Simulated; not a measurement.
# V_Ga in GaN (P6_3mc), charge −1

How does the lattice of GaN (P6_3mc) respond to V_Ga at charge −1, and which states lie at the filling edge? The model is a cell of 72 host atoms with 1 Ga taken out.

Main program and level: unnamed code; plane-wave PAW DFT, r2SCAN; relaxation and single points of a defect supercell at fixed charge in a uniform background.

## 1. Set-up

The cell holds 71 atoms: 35 Ga and 36 N. Its edges and angles: a = 9.550 Å, b = 9.550 Å, c = 10.368 Å, α = 90.0°, β = 90.0°, γ = 120.0°. It derives from GaN (space group P6_3mc). Nearest the centre at fractional (0.444, 0.556, 0.500): N11 at 1.95 Å, N42 at 1.95 Å, N34 at 1.95 Å, N39 at 1.95 Å, Ga44 at 3.18 Å, Ga13 at 3.18 Å, Ga36 at 3.18 Å, Ga9 at 3.18 Å. The cell carries charge −1.

Structure file:

```xyz
71
Lattice="9.5498 0.0000 0.0000 -4.7749 8.2704 0.0000 0.0000 0.0000 10.3677" Properties=species:S:1:pos:R:3 pbc="T T T"
Ga    1.5916    0.9189    2.5873
Ga    0.0000    1.8379    5.1792
N     1.5916    0.9189    4.5405
N     0.0000    1.8379    1.9486
Ga    1.5916    0.9189    7.7711
Ga    0.0000    1.8379   10.3630
N     1.5916    0.9189    9.7243
N     0.0000    1.8379    7.1324
Ga    0.0000    3.6757    2.5873
Ga   -1.5916    4.5947    5.1792
N     0.0000    3.6757    4.5405
N    -1.5916    4.5947    1.9486
Ga    0.0000    3.6757    7.7711
Ga   -1.5916    4.5947   10.3630
N     0.0000    3.6757    9.7243
N    -1.5916    4.5947    7.1324
Ga   -1.5916    6.4325    2.5873
Ga   -3.1833    7.3515    5.1792
N    -1.5916    6.4325    4.5405
N    -3.1833    7.3515    1.9486
Ga   -1.5916    6.4325    7.7711
Ga   -3.1833    7.3515   10.3630
N    -1.5916    6.4325    9.7243
N    -3.1833    7.3515    7.1324
Ga    4.7749    0.9189    2.5873
Ga    3.1833    1.8379    5.1792
N     4.7749    0.9189    4.5405
N     3.1833    1.8379    1.9486
Ga    4.7749    0.9189    7.7711
Ga    3.1833    1.8379   10.3630
N     4.7749    0.9189    9.7243
N     3.1833    1.8379    7.1324
Ga    3.1833    3.6757    2.5873
N     3.1833    3.6757    4.5405
N     1.5916    4.5947    1.9486
Ga    3.1833    3.6757    7.7711
Ga    1.5916    4.5947   10.3630
N     3.1833    3.6757    9.7243
N     1.5916    4.5947    7.1324
Ga    1.5916    6.4325    2.5873
Ga    0.0000    7.3515    5.1792
N     1.5916    6.4325    4.5405
N     0.0000    7.3515    1.9486
Ga    1.5916    6.4325    7.7711
Ga    0.0000    7.3515   10.3630
N     1.5916    6.4325    9.7243
N     0.0000    7.3515    7.1324
Ga    7.9582    0.9189    2.5873
Ga    6.3665    1.8379    5.1792
N     7.9582    0.9189    4.5405
N     6.3665    1.8379    1.9486
Ga    7.9582    0.9189    7.7711
Ga    6.3665    1.8379   10.3630
N     7.9582    0.9189    9.7243
N     6.3665    1.8379    7.1324
Ga    6.3665    3.6757    2.5873
Ga    4.7749    4.5947    5.1792
N     6.3665    3.6757    4.5405
N     4.7749    4.5947    1.9486
Ga    6.3665    3.6757    7.7711
Ga    4.7749    4.5947   10.3630
N     6.3665    3.6757    9.7243
N     4.7749    4.5947    7.1324
Ga    4.7749    6.4325    2.5873
Ga    3.1833    7.3515    5.1792
N     4.7749    6.4325    4.5405
N     3.1833    7.3515    1.9486
Ga    4.7749    6.4325    7.7711
Ga    3.1833    7.3515   10.3630
N     4.7749    6.4325    9.7243
N     3.1833    7.3515    7.1324
```

Known beforehand: the electronic dielectric constant, (5.83, 5.83, 6.02), and the static one, (10.10, 10.10, 11.19), computed on the host (DFPT, PBEsol, on the r2SCAN cell), and a cell off the functional's own equilibrium shifts the ionic part.

The cell's shortest repeat is 9.5 Å.

Spin is on, and the cell's moment is fixed at 2 μB.

## 2. Geometry, r2SCAN

Random displacements of about 0.05 Å break the site symmetry at the start, so that the relaxation can reach a distorted minimum if there is one. Forces are taken at one point at (¼, ¼, ¼). The cell holds 1 electron more than the neutral one, with a uniform background that keeps it neutral on the whole. The moment is locked at 2 μB to get this spin state; other moments, where tried, are runs of their own.

Input file qm1_M2.relax/input.yaml:

```yaml
crystal:
  lattice:
    - [3.18327254, 0.0, 0.0]
    - [-1.59163627, 2.75679489, 0.0]
    - [0.0, 0.0, 5.18383161]
  atoms:
    - { symbol: Ga, position: [0.66666667, 0.33333333, 0.49910624] }
    - { symbol: Ga, position: [0.33333333, 0.66666667, 0.99910624] }
    - { symbol: "N", position: [0.66666667, 0.33333333, 0.87589376] }
    - { symbol: "N", position: [0.33333333, 0.66666667, 0.37589376] }
  supercell: [3, 3, 2]
  defects: [{ vacancy: 33 }]
total_charge: -1
basis:
  ecutwfc: 500
  xc_grid: 2
hamiltonian:
  xc: r2scan
  pseudopotentials: { kind: paw, paw: { folder: soft_1 } }
kpoints:
  mp_grid: { grid: [1, 1, 1], shift: [0.25, 0.25, 0.25] }
magnetization:
  spin_polarized: true
  initial_magnetization: 2
  spin_locking: { lock_magnetization: hard }
scf:
  occupations: { method: fixed }
  max_iter: 100
output:
  forces: true
  charged_corrections: { epsilon: [5.83, 5.83, 6.02], static_epsilon: [10.1, 10.1, 11.19] }
relax:
  f_tol: 0.02
  max_steps: 80
  random_displacement: { amplitude: 0.05, seed: 3553 }
checkpoint:
  write: "../qm1_M2.relax.run"
  compress: false
  write_wavefunctions: true
  write_every: 100000
```

Launch:

```console
$ dft run input.yaml --threads 8 --pin off --max-ram 15073MiB --backend cpu --events-out ev --progress --plain --runs-dir out
```

Numbers of over 12 decimals in the logs are rounded to 6 here.

What it wrote:

```text
[... repeated set-up lines and file paths are left out, and long positions are rounded to six places ...]
Warning: This run holds its total moment fixed (magnetization.spin_locking.lock_magnetization: hard) and mixes its density by anderson or broyden (scf.mixing.algorithm, typed or taken by auto). [...]
Engine: dft, aarch64-unknown-linux-gnu
Pseudopotentials: kind: paw
Pseudopotential: Ga, paw, valence charge 13, recommended cutoff 500 eV (meta_gga), soft_1/Ga.paw
Pseudopotential: N, paw, valence charge 5, recommended cutoff 500 eV (meta_gga), soft_1/N.paw
Functional definition: r2SCAN
  parameter k0 = 0.174
  parameter k1 = 0.065
  parameter a1 = 4.9479
  exchange = r2scan_x(k0 = k0, k1 = k1, a1 = a1)
  correlation = r2scan_c
Crystal: 71 atoms, lattice volume = 818.845 Å³
Basis set: ecut = 500 eV, 20899 PW (Γ), exchange–correlation on 144×144×160 points (8 copies of the dense FFT grid, shifted against one another)
Bands: 390, of which v1, the nominal top of the filled ones, is band 318 counted from 1 (317 counted from 0)
Symmetry: 1 space group operations
k-points: 1
Non-local potential: Ga, projectors of the file, l = 0: 2, l = 1: 2, l = 2: 3, l = 3: 1
Non-local potential: N, projectors of the file, l = 0: 2, l = 1: 2, l = 2: 1
PAW form: soft (Blöchl's): semilocal exchange-correlation on the pseudo side does not see the compensation charge
PAW frozen core: Ga, regenerated for the run's functional (the file was generated under x = pbe(κ = 0.804, μ = 0.219515), c = pbe(β = 0.066725))
PAW frozen core: N, regenerated for the run's functional (the file was generated under x = pbe(κ = 0.804, μ = 0.219515), c = pbe(β = 0.066725))
PAW one-centre angular grid: Ga, 590 points (default); XC on 160 Gauss nodes
PAW one-centre angular grid: N, 302 points (default); XC on 160 Gauss nodes
Initial density: superposition of atomic densities (chi_scale 0.1, normalization cell, long waves kept (reshape's long-wave potential 0.23 eV rms))
Starting moments: Σ|m| = 2 μB on 71 of 71 sites
Initial wavefunctions: pseudopotential atomic-orbital guess
Functional: x = r2scan, c = r2scan; τ floored in thin density (d = 2e-4 eV/Å³)
SCF iter   1: F=—  HF=-146555.269719 eV  |F-HF|=—  |Δ(HF+E_count)|=         —  Δρ=5.69e-2 (↑5.39e-2 ↓5.69e-2)  dr2=8.08e1  dr2_τ=2.48e0  dr2_m=6.50e-1  M=2.000 μB ∫|m|=2.136 μB  β_m=1.20  ethr=3.10e-3  ⟨swp⟩=4.0  Hψ=2048  notcnv=0  defer=134
preconditioner: auto → Resta (q_TF=auto, 2.616 Å⁻¹)  ε∞=4.5  [insulator: Δε(μ)=0.226 eV  Ē_g=17.605 eV  n_scr=236 (ndim 8)  ℏωp=32.7 eV  f_vac=0.001  ε∞_Penn≈4.5]
spin=Collinear: Resta preconditioning applied to the charge; magnetization (m = ρ↑ − ρ↓) channel mixes plain (no charge-response kernel on spin).
SCF iter   2: F=—  HF=-146543.283262 eV  |F-HF|=—  |Δ(HF+E_count)|=    1.20e1  Δρ=3.54e-2 (↑3.54e-2 ↓3.47e-2)  dr2=2.92e1  dr2_τ=1.22e-1  dr2_m=1.66e-2  M=2.000 μB ∫|m|=2.411 μB  β_m=1.20  ethr=3.10e-3  ⟨swp⟩=2.0  Hψ=1488  notcnv=0  defer=138  κ⁻¹=1.0e0(r=1)
SCF iter   3: F=—  HF=-146541.578975 eV  |F-HF|=—  |Δ(HF+E_count)|=    1.70e0  Δρ=1.71e-2 (↑1.63e-2 ↓1.71e-2)  dr2=4.93e0  dr2_τ=3.15e-2  dr2_m=1.51e-2  M=2.000 μB ∫|m|=2.468 μB  β_m=1.20  ethr=3.10e-3  ⟨swp⟩=2.0  Hψ=1160  notcnv=0  defer=136  κ⁻¹=8.9e-2(r=2)
SCF iter   4: F=—  HF=-146541.789373 eV  |F-HF|=—  |Δ(HF+E_count)|=   2.10e-1  Δρ=1.03e-2 (↑9.51e-3 ↓1.03e-2)  dr2=1.90e0  dr2_τ=1.88e-2  dr2_m=3.67e-2  M=2.000 μB ∫|m|=2.439 μB  β_m=1.20  ethr=7.74e-4  ⟨swp⟩=2.0  Hψ=761  notcnv=0  defer=137  κ⁻¹=1.7e-2(r=3)
SCF iter   5: F=—  HF=-146541.754424 eV  |F-HF|=—  |Δ(HF+E_count)|=   3.49e-2  Δρ=6.03e-3 (↑4.91e-3 ↓6.03e-3)  dr2=9.28e-1  dr2_τ=5.60e-3  dr2_m=1.11e-2  M=2.000 μB ∫|m|=2.423 μB  β_m=1.20  ethr=2.99e-4  ⟨swp⟩=2.5  Hψ=1227  notcnv=0  defer=140  κ⁻¹=4.4e-3(r=4)
SCF iter   6: F=—  HF=-146541.695168 eV  |F-HF|=—  |Δ(HF+E_count)|=   5.93e-2  Δρ=3.09e-3 (↑2.84e-3 ↓3.09e-3)  dr2=2.03e-1  dr2_τ=4.11e-3  dr2_m=1.38e-2  M=2.000 μB ∫|m|=2.414 μB  β_m=1.20  ethr=1.46e-4  ⟨swp⟩=2.5  Hψ=1331  notcnv=0  defer=140  κ⁻¹=1.4e-3(r=5)
SCF iter   7: F=—  HF=-146541.768337 eV  |F-HF|=—  |Δ(HF+E_count)|=   7.32e-2  Δρ=5.31e-3 (↑1.63e-3 ↓5.31e-3)  dr2=3.87e-1  dr2_τ=6.46e-3  dr2_m=5.19e-2  M=2.000 μB ∫|m|=2.434 μB  β_m=1.20  ethr=3.19e-5  ⟨swp⟩=2.5  Hψ=1229  notcnv=0  defer=140  κ⁻¹=8.0e-4(r=6)
SCF iter   8: F=—  HF=-146541.775761 eV  |F-HF|=—  |Δ(HF+E_count)|=   7.42e-3  Δρ=4.37e-3 (↑1.44e-3 ↓4.37e-3)  dr2=2.78e-1  dr2_τ=3.98e-3  dr2_m=3.20e-2  M=2.000 μB ∫|m|=2.434 μB  β_m=1.20  ethr=3.19e-5  ⟨swp⟩=2.0  Hψ=1327  notcnv=0  defer=140  κ⁻¹=1.0e-4(r=7)
SCF iter   9: F=—  HF=-146541.777449 eV  |F-HF|=—  |Δ(HF+E_count)|=   1.69e-3  Δρ=2.46e-3 (↑1.31e-3 ↓2.46e-3)  dr2=8.55e-2  dr2_τ=1.30e-3  dr2_m=9.57e-3  M=2.000 μB ∫|m|=2.434 μB  β_m=1.20  ethr=3.19e-5  ⟨swp⟩=2.5  Hψ=1329  notcnv=0  defer=140  κ⁻¹=4.9e-5(r=8)
SCF iter  10: F=—  HF=-146541.783824 eV  |F-HF|=—  |Δ(HF+E_count)|=   6.38e-3  Δρ=1.42e-3 (↑1.01e-3 ↓1.42e-3)  dr2=2.93e-2  dr2_τ=3.36e-4  dr2_m=2.16e-3  M=2.000 μB ∫|m|=2.430 μB  β_m=1.20  ethr=1.34e-5  ⟨swp⟩=3.0  Hψ=1233  notcnv=0  defer=140  κ⁻¹=6.1e-5(r=8)
SCF iter  11: F=—  HF=-146541.789930 eV  |F-HF|=—  |Δ(HF+E_count)|=   6.11e-3  Δρ=8.67e-4 (↑7.44e-4 ↓8.67e-4)  dr2=1.07e-2  dr2_τ=1.05e-4  dr2_m=4.12e-4  M=2.000 μB ∫|m|=2.431 μB  β_m=1.20  ethr=4.61e-6  ⟨swp⟩=2.0  Hψ=1226  notcnv=0  defer=140  κ⁻¹=8.4e-4(r=8)
SCF iter  12: F=—  HF=-146541.794337 eV  |F-HF|=—  |Δ(HF+E_count)|=   4.41e-3  Δρ=3.58e-4 (↑2.94e-4 ↓3.58e-4)  dr2=1.97e-3  dr2_τ=1.60e-5  dr2_m=7.87e-5  M=2.000 μB ∫|m|=2.433 μB  β_m=1.20  ethr=1.69e-6  ⟨swp⟩=2.0  Hψ=1226  notcnv=0  defer=140  κ⁻¹=5.1e-4(r=8)
SCF iter  13: F=—  HF=-146541.795158 eV  |F-HF|=—  |Δ(HF+E_count)|=   8.21e-4  Δρ=1.36e-4 (↑1.07e-4 ↓1.36e-4)  dr2=3.74e-4  dr2_τ=5.49e-6  dr2_m=2.20e-5  M=2.000 μB ∫|m|=2.431 μB  β_m=1.20  ethr=3.10e-7  ⟨swp⟩=2.0  Hψ=1354  notcnv=0  defer=130  κ⁻¹=4.2e-4(r=8)
SCF iter  14: F=—  HF=-146541.795168 eV  |F-HF|=—  |Δ(HF+E_count)|=   1.05e-5  Δρ=8.99e-5 (↑5.48e-5 ↓8.99e-5)  dr2=1.03e-4  dr2_τ=2.14e-6  dr2_m=1.19e-5  M=2.000 μB ∫|m|=2.431 μB  β_m=1.20  ethr=5.88e-8  ⟨swp⟩=2.0  Hψ=1222  notcnv=0  defer=133  κ⁻¹=1.0e-4(r=8)
SCF iter  15: F=—  HF=-146541.795200 eV  |F-HF|=—  |Δ(HF+E_count)|=   3.16e-5  Δρ=5.87e-5 (↑4.19e-5 ↓5.87e-5)  dr2=4.94e-5  dr2_τ=6.58e-7  dr2_m=2.79e-6  M=2.000 μB ∫|m|=2.431 μB  β_m=1.20  ethr=1.62e-8  ⟨swp⟩=2.0  Hψ=1222  notcnv=0  defer=134  κ⁻¹=3.8e-5(r=8)
[...]
SCF iter  10: F=—  HF=-146544.058962 eV  |F-HF|=—  |Δ(HF+E_count)|=   5.15e-4  Δρ=2.33e-5 (↑2.16e-5 ↓2.33e-5)  dr2=1.52e-5  dr2_τ=6.68e-8  dr2_m=9.92e-8  M=2.000 μB ∫|m|=2.417 μB  β_m=1.20  ethr=8.28e-9  ⟨swp⟩=2.0  Hψ=1252  notcnv=0  defer=130  κ⁻¹=1.1e-4(r=8)
SCF iter  11: F=—  HF=-146544.058962 eV  |F-HF|=—  |Δ(HF+E_count)|=   7.16e-7  Δρ=1.80e-5 (↑7.89e-6 ↓1.80e-5)  dr2=4.83e-6  dr2_τ=7.51e-8  dr2_m=5.22e-7  M=2.000 μB ∫|m|=2.417 μB  β_m=1.20  ethr=2.39e-9  ⟨swp⟩=2.0  Hψ=1243  notcnv=0  defer=130  κ⁻¹=1.4e-4(r=8)
SCF iter  12: F=—  HF=-146544.058963 eV  |F-HF|=—  |Δ(HF+E_count)|=   2.92e-7  Δρ=1.47e-5 (↑6.89e-6 ↓1.47e-5)  dr2=3.67e-6  dr2_τ=3.68e-8  dr2_m=2.70e-7  M=2.000 μB ∫|m|=2.417 μB  β_m=1.20  ethr=7.59e-10  ⟨swp⟩=2.0  Hψ=1218  notcnv=0  defer=130  κ⁻¹=5.8e-5(r=8)
SCF iter  13: F=—  HF=-146544.058963 eV  |F-HF|=—  |Δ(HF+E_count)|=   2.64e-7  Δρ=6.24e-6 (↑3.20e-6 ↓6.24e-6)  dr2=5.21e-7  dr2_τ=1.20e-8  dr2_m=6.99e-8  M=2.000 μB ∫|m|=2.417 μB  β_m=1.20  ethr=5.77e-10  ⟨swp⟩=2.0  Hψ=1252  notcnv=0  defer=130  κ⁻¹=9.5e-5(r=8)
SCF iter  14: F=—  HF=-146544.058963 eV  |F-HF|=—  |Δ(HF+E_count)|=   1.75e-7  Δρ=3.14e-6 (↑2.21e-6 ↓3.14e-6)  dr2=1.80e-7  dr2_τ=2.25e-9  dr2_m=1.09e-8  M=2.000 μB ∫|m|=2.417 μB  β_m=1.20  ethr=8.19e-11  ⟨swp⟩=2.0  Hψ=1226  notcnv=0  defer=130  κ⁻¹=7.3e-5(r=8)
SCF iter  15: F=-146544.058963 eV  HF=-146544.058963 eV  |F-HF|=6.34e-8  |Δ(HF+E_count)|=   1.64e-7  Δρ=1.55e-6 (↑1.39e-6 ↓1.55e-6)  dr2=5.08e-8  dr2_τ=4.15e-10  dr2_m=9.88e-10  M=2.000 μB ∫|m|=2.417 μB  ethr=1.57e-11  ⟨swp⟩=3.5  Hψ=2035  notcnv=0
SCF 7 converged in 15 iterations: F = -146544.058963 eV  dr2 = 5.08e-8
relax step   7: F+E_penalty+E_count = -146544.05896327 eV  Δ(F+E_penalty+E_count) = -5.851e-3 eV  max|allowed force component| = 1.196e-2 eV/Å  Δτ_max = 0.0254 Å  (15 SCF iters, accepted)
NSCF: frozen V_eff on 1 k-points
the band table was solved once a step of the walk had ended and its energy, with any forces and stress, was formed, with the checks that follow a solve (2960 applications of the Hamiltonian). They found nothing against the state; [...]
iter 1 solved again at ethr=8.00e-12 eV; its pass at ethr=3.10e-3 eV (dr2=5.09e-8 eV) is discarded
SCF iter   1: F=—  HF=-146544.058963 eV  |F-HF|=—  |Δ(HF+E_count)|=         —  Δρ=1.55e-6 (↑1.39e-6 ↓1.55e-6)  dr2=5.08e-8  dr2_τ=4.16e-10  dr2_m=9.89e-10  M=2.000 μB ∫|m|=2.417 μB  β_m=1.20  ethr=8.00e-12  ⟨swp⟩=1.0  Hψ=2168  notcnv=0
SCF iter   2: F=-146544.058963 eV  HF=-146544.058963 eV  |F-HF|=3.28e-8  |Δ(HF+E_count)|=   3.49e-8  Δρ=1.23e-6 (↑1.11e-6 ↓1.23e-6)  dr2=3.45e-8  dr2_τ=1.96e-10  dr2_m=3.60e-10  M=2.000 μB ∫|m|=2.417 μB  ethr=7.99e-12  ⟨swp⟩=2.5  Hψ=1708  notcnv=0
SCF 8 converged in 2 iterations: F = -146544.058963 eV  dr2 = 3.45e-8
NSCF: frozen V_eff on 1 k-points
the band table was solved once a step of the walk had ended and its energy, with any forces and stress, was formed, with the checks that follow a solve (2237 applications of the Hamiltonian). They found nothing against the state; [...]
SCF converged after 2 iterations
Stability not checked: this state was not tested for a lower state beside it, because the mixer in use, unlike msr1, does not test its closes by its own steps (another_mixer; see scf.mixing.algorithm and scf.lower_state_search)
Magnetization: 2.0000 μB (319.0000 up, 317.0000 down)
Absolute magnetization: 2.4196 μB (∫|ρ↑−ρ↓|, with the PAW one-centre terms)
Spin contamination: 0.0224 ħ² per cell (⟨S²⟩ above its minimum at these occupations)
Per-site moments (μB) at R_I (Å): [(4.472187478588555e-5, 0.801202), (0.000292413, 0.771057), (0.00174306, 0.798624), [... 68 left out ...]
Free energy (F): -146544.058963 eV
Harris-Foulkes:  -146544.058963 eV  (|F-HF|=3.28e-8)
Internal energy: -146544.058963 eV  (E = F + TS)
E sigma→0 (E₀):  -146544.058963 eV
Fermi energy:    9.590811 (↑ 9.067746, ↓ 9.590811) eV
--- Per-component energies (eV) ---
  E_band       = -726.436897
  E_kinetic    = 8551.418358
  E_local      = -51562.541653  (includes V_loc(G=0)·N_el)
  E_nonlocal   = -1818.060058
  E_hartree    = 32334.144304
  E_xc         = -4121.076414
  E_vxc        = -4994.977024  (∫ρ·V_xc dr)
  E_paw        = -75078.985811  (= ΣΔE_a)
  E_vpaw       = -15843.838930  (= ΣTr[D̂ρ^β])
  E_aug_tail   = 0.000831  (compensation charges beyond the density's cutoff)
  E_vtau       = 273.273094  (kinetic-family band-sum trace: ∫τ·v_τ [+ j·A + Jᵃ·Aᵃ] dr)
  E_ewald      = -54825.036901
  E_core_change = -23.921620  (= ΣΔE_core)
  E_smearing   = -0.000000  (= −TS)
  E_closure    = -0.000000  (closes the sum)
  E_deformation_potential = -17.724640  (in the stress; not in F)
  Σ components = -146544.058963   (vs F -146544.058963, Δ=0.00e0)
--- Forces (eV/Å), atoms counted from 1 ---
  atom   1  Ga    -0.00498235     0.00636712     0.00644250
  atom   2  Ga    -0.00157529     0.00144744    -0.00374622
  [... 6 atoms left out ...]
  atom   9  Ga    -0.00136645     0.00065739     0.00371600
  [... 1 atom left out ...]
  atom  11  N     -0.00040514     0.00107346     0.00028105
  [... 1 atom left out ...]
  atom  13  Ga    -0.00619098    -0.00297212     0.00322041
  [... 19 atoms left out ...]
  atom  33  Ga    -0.00225988     0.00002969     0.00142952
  atom  34  N      0.00160444     0.00017714     0.00072562
  [... 1 atom left out ...]
  atom  36  Ga     0.00768266    -0.00304746    -0.00107141
  [... 2 atoms left out ...]
  atom  39  N     -0.00435175     0.00072504    -0.00567019
  atom  40  Ga    -0.00130395     0.00096681     0.00963116
  [... 1 atom left out ...]
  atom  42  N     -0.00366233     0.00007419    -0.00008548
  [... 1 atom left out ...]
  atom  44  Ga     0.00000541     0.00883386    -0.00087420
  [... 27 atoms left out ...]
  max |Σ_I F_I| component: 4.78e-3 eV/Å
--- Charged-cell corrections in eV (Makov–Payne, q = -1.000 e, ε = [10.100, 10.100, 11.190]) ---
  F (periodic)     = -146544.058963  (uncorrected; the corrections below are reported, never added to it)
  E_corr1          = +0.209877  (monopole, q²α_M/2ε̄L, of the cell on which ε is isotropic)
  F Makov-Payne    = -146543.849086  (F + E_corr1; no measured alignment; for a localised charge, not one spread in a band: unchecked)
  no potential alignment in this run, which stands beside a crystal: run the host's input off dft write-host-input, and read the two finished runs by dft place-levels (neither reads a slab, a wire or a sheet, whose cell leaves a vacuum)
--- Band table (eV) ---
  k-point 0 ↑: bands = ["-7.4986", "-7.3131", "-7.2604", "-7.1946", [... 382 left out ...] "18.2999", "18.3576", "18.4339", "18.6349"]
  k-point 0 ↓: bands = ["-7.4748", "-7.2952", "-7.2178", "-7.1671", [... 382 left out ...] "18.3431", "18.4144", "18.4672", "18.6559"]
--- Relaxed structure (7 steps of the walk, 6 accepted, 0 SCFs on fresh bases) ---
  F+E_penalty+E_count = -146544.05896327 eV   max|allowed force component| = 1.196e-2 eV/Å
  atoms:
    - { symbol: Ga, position: [0.222038, 0.111320, 0.249157] }
    - { symbol: Ga, position: [0.112546, 0.225143, 0.498781] }
    [... 6 atoms left out ...]
    - { symbol: Ga, position: [0.223529, 0.444872, 0.253115] }
    [... 1 atom left out ...]
    - { symbol: N, position: [0.204917, 0.435699, 0.434335] }
    [... 1 atom left out ...]
    - { symbol: Ga, position: [0.220318, 0.443603, 0.746383] }
    [... 19 atoms left out ...]
    - { symbol: Ga, position: [0.554471, 0.445086, 0.249288] }
    - { symbol: N, position: [0.565510, 0.434148, 0.432392] }
    [... 1 atom left out ...]
    - { symbol: Ga, position: [0.556030, 0.443752, 0.746982] }
    [... 2 atoms left out ...]
    - { symbol: N, position: [0.444300, 0.555784, 0.705260] }
    - { symbol: Ga, position: [0.554567, 0.775735, 0.253065] }
    [... 1 atom left out ...]
    - { symbol: N, position: [0.564036, 0.794756, 0.434519] }
    [... 1 atom left out ...]
    - { symbol: Ga, position: [0.556234, 0.779544, 0.746583] }
    [... 27 atoms left out ...]
```

Elapsed: 5.7 min, on 8 threads of Arm Neoverse V2, shared host; peak memory 4.9 GiB.

The steps of the relaxation:

| step | energy less that of the first step (eV) | largest force component (eV/Å) |
| --- | --- | --- |
| 1 | 0.0000 | 2.1003 |
| 2 | -1.7079 | 1.0676 |
| 3 | -2.2435 | 0.2025 |
| 4 | -2.2546 | 0.1323 |
| 5 | -2.2578 | 0.1335 |
| 6 | -2.2410 | 0.2243 |
| 7 | -2.2637 | 0.0120 |

Relaxation step 6 was tried and not accepted.

The atoms that moved most (Å, from the sites as typed, ahead of the random displacement, the mean shift of all atoms taken out):

| atom | dx | dy | dz | length |
| --- | --- | --- | --- | --- |
| N39 | 0.001 | 0.002 | 0.183 | 0.183 |
| N34 | 0.148 | -0.085 | -0.054 | 0.179 |
| N11 | -0.120 | -0.073 | -0.034 | 0.144 |
| N42 | 0.004 | 0.140 | -0.032 | 0.144 |
| Ga40 | 0.004 | -0.017 | 0.040 | 0.043 |
| Ga9 | 0.014 | 0.003 | 0.040 | 0.043 |
| Ga41 | 0.013 | -0.031 | -0.003 | 0.033 |
| Ga10 | 0.033 | 0.002 | -0.004 | 0.033 |

The largest force component ends at 0.0120 eV/Å, within the tolerance of 0.02 eV/Å. The energy fell by 2.26 eV, counted from the randomly displaced start.

Neighbours of the ideal centre at the end:

| atom | distance (Å) |
| --- | --- |
| N42 | 2.090 |
| N11 | 2.093 |
| N34 | 2.123 |
| N39 | 2.133 |
| Ga40 | 3.138 |
| Ga9 | 3.141 |
| Ga41 | 3.152 |
| Ga10 | 3.154 |
| Ga13 | 3.160 |
| Ga44 | 3.161 |
| Ga36 | 3.161 |
| Ga65 | 3.162 |
| Ga2 | 3.163 |
| Ga57 | 3.167 |
| Ga26 | 3.169 |
| Ga33 | 3.171 |

(Part 1 of 2 ends here.)

[Logs are printed without paths, hosts, clocks, repeated set-up lines and the standing remarks that a program may print on its own settings, such as how far it seeks lower states.]

[Hosts, paths, dates, database ids (printed as entryN), source tags and the programs' standing remarks are cut or masked in the printed files.]

[A defect's name tells the site on which it was built; relaxed atoms can leave that site.]

[For some hosts the program warned that the k-mesh of the response run may be too coarse for force constants and the static dielectric constant; such warnings are not shown here.]
